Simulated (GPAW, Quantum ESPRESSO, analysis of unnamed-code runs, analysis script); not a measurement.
Computed results, one entry a study.

## In_Al in AlP (F-43m): levels and formation energies (GPAW)

The cell holds 54 atoms: 26 Al, 27 P and 1 In. Its edges and angles: a = 11.598 Å, b = 11.598 Å, c = 11.598 Å, α = 60.0°, β = 60.0°, γ = 60.0°. It derives from AlP (space group F-43m). Nearest the centre at fractional (0.333, 0.667, 0.667): In35 at 0.03 Å, P30 at 2.48 Å, P18 at 2.49 Å, P34 at 2.50 Å, P36 at 2.52 Å, Al21 at 3.89 Å, Al51 at 3.89 Å, Al13 at 3.89 Å. The cell carries charge +1.

- method: GPAW plane-wave PAW DFT, PBEsol; relaxation of all atoms of a defect supercell at fixed charge in a uniform background (and 4 further levels or steps)
- program: GPAW 26.7.0 and analysis script
- settings of one run: k points one point (1/4, 1/4, 1/4), mode pw, nbands 121, convergence density: 1e-05, forces: 0.001, cutoff 550 eV, ecut scale 550, cell from relaxed with Quantum ESPRESSO at this level in an earlier run
- cost: 6 runs, 77 min in all on 4 MPI ranks of Arm Neoverse V2, shared host (the runs of this entry)
- notes: The cell carries charge +1 in a uniform background. Of the steps between neighbouring charges, (0/−1) (1.92 eV) lies outside the gap. Where such a step puts a carrier into a host band, it costs more at these k-points than at the band edge (no band-filling term is applied), and its value means little; where the carrier stays bound, the too small gap or a large relaxation puts the step outside. What this leaves open: PBEsol makes the gap too small and tends to spread out bound carriers; spin–orbit coupling, which can matter with heavy atoms, is left out; force components of up to 0.11 eV/Å remain in a run at the final settings.
- gap of the host: 1.45 eV
- formation energy at charge 0, Fermi level at the valence top, the exchanged atoms from their elements: 0.83 eV

With GPAW, In_Al has no stable level inside the gap between charges −1 and 0 (the lowest state changes at (0/−1) 1.92 eV), in a gap of 1.45 eV. The largest correction, 0.061 eV at charge −1, is 0.186 eV from the point charge and -0.125 eV from the shift.

[Hosts, paths, dates, database ids (printed as entryN), source tags and the programs' standing remarks are cut or masked in the printed files.]

[This study's Quantum ESPRESSO runs used version 7.5.]
